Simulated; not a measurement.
```cif
data_inni3n
_symmetry_space_group_name_H-M 'Pm-3m'
_symmetry_Int_Tables_number 221
_cell_length_a 3.8188
_cell_length_b 3.8188
_cell_length_c 3.8188
_cell_angle_alpha 90.000
_cell_angle_beta 90.000
_cell_angle_gamma 90.000
_cell_volume 55.69
loop_
_atom_site_label
_atom_site_type_symbol
_atom_site_symmetry_multiplicity
_atom_site_Wyckoff_symbol
_atom_site_fract_x
_atom_site_fract_y
_atom_site_fract_z
_atom_site_occupancy
In1 In 1 a 0.00000 0.00000 0.00000 1
Ni1 Ni 3 c 0.50000 0.50000 0.00000 1
N1 N 1 b 0.50000 0.50000 0.50000 1
_calc_subject 'InNi3N (Pm-3m): phonons and vibrational spectra'
_calc_method 'DFT PBEsol, scalar-relativistic, plane waves, PAW; PAW set soft_1'
_calc_program 'unnamed code'
_calc_settings_of_one_run 'cutoff 420 eV, 12×12×12 k-mesh, 2×2×2 q-mesh, Methfessel-Paxton occupations, smearing width 0.2 eV, PAW set soft 1'
_calc_cost '4 runs, 12 min in all on 4 threads of Arm Neoverse V2, shared host (the runs of this entry)'
_calc_notes 'This run has no spin polarisation, although Ni can carry a moment. The program’s warnings: eigensolver not converged. With no gap, or one that is small against the smearing, the frequencies hang on the k mesh and the smearing, most of all near Kohn anomalies. The phonon runs are without spin polarisation, although Ni often carries a moment. The PAW files were made for PBE and serve the other functionals too. A phonon run warned that its eigensolver left some bands unconverged in a pass. The q mesh stands for a supercell only 7.6 Å across, so branches between the solved wavevectors are rough. These are harmonic frequencies at zero temperature: anharmonic shifts, linewidths and thermal expansion are left out.'
_calc_space_group_after_relaxation_within_0p01_a 'Pm-3m'
_calc_volume_per_atom '11.1 Å³'
_calc_electronic_character 'no gap on this mesh'
_calc_highest_optical_mode_at_the_zone_centre_no_lo_to_term '534 cm⁻¹'
_calc_lowest_optical_zone_centre_mode '117 cm⁻¹'
_calc_lowest_mode_on_the_q_mesh_acoustic_modes_at_gamma_apart '94.0 cm⁻¹'
_calc_highest_frequency_on_the_path_or_at_a_solved_wavevector '599 cm⁻¹'
_calc_zero_point_energy_per_atom '43.7 meV'
_calc_heat_capacity_at_300_k '21.8 J/(mol atoms K)'
_calc_vibrational_entropy_at_300_k '28.9 J/(mol atoms K)'
_calc_debye_temperature_second_moment '536 K'
_calc_imaginary_modes_on_the_2x2x2_q_mesh 'none'
```

[Logs are printed without paths, hosts, clocks, repeated set-up lines and the standing remarks that a program may print on its own settings, such as how far it seeks lower states.]

[Hosts, paths, dates, database ids (printed as entryN), source tags and the programs' standing remarks are cut or masked in the printed files.]
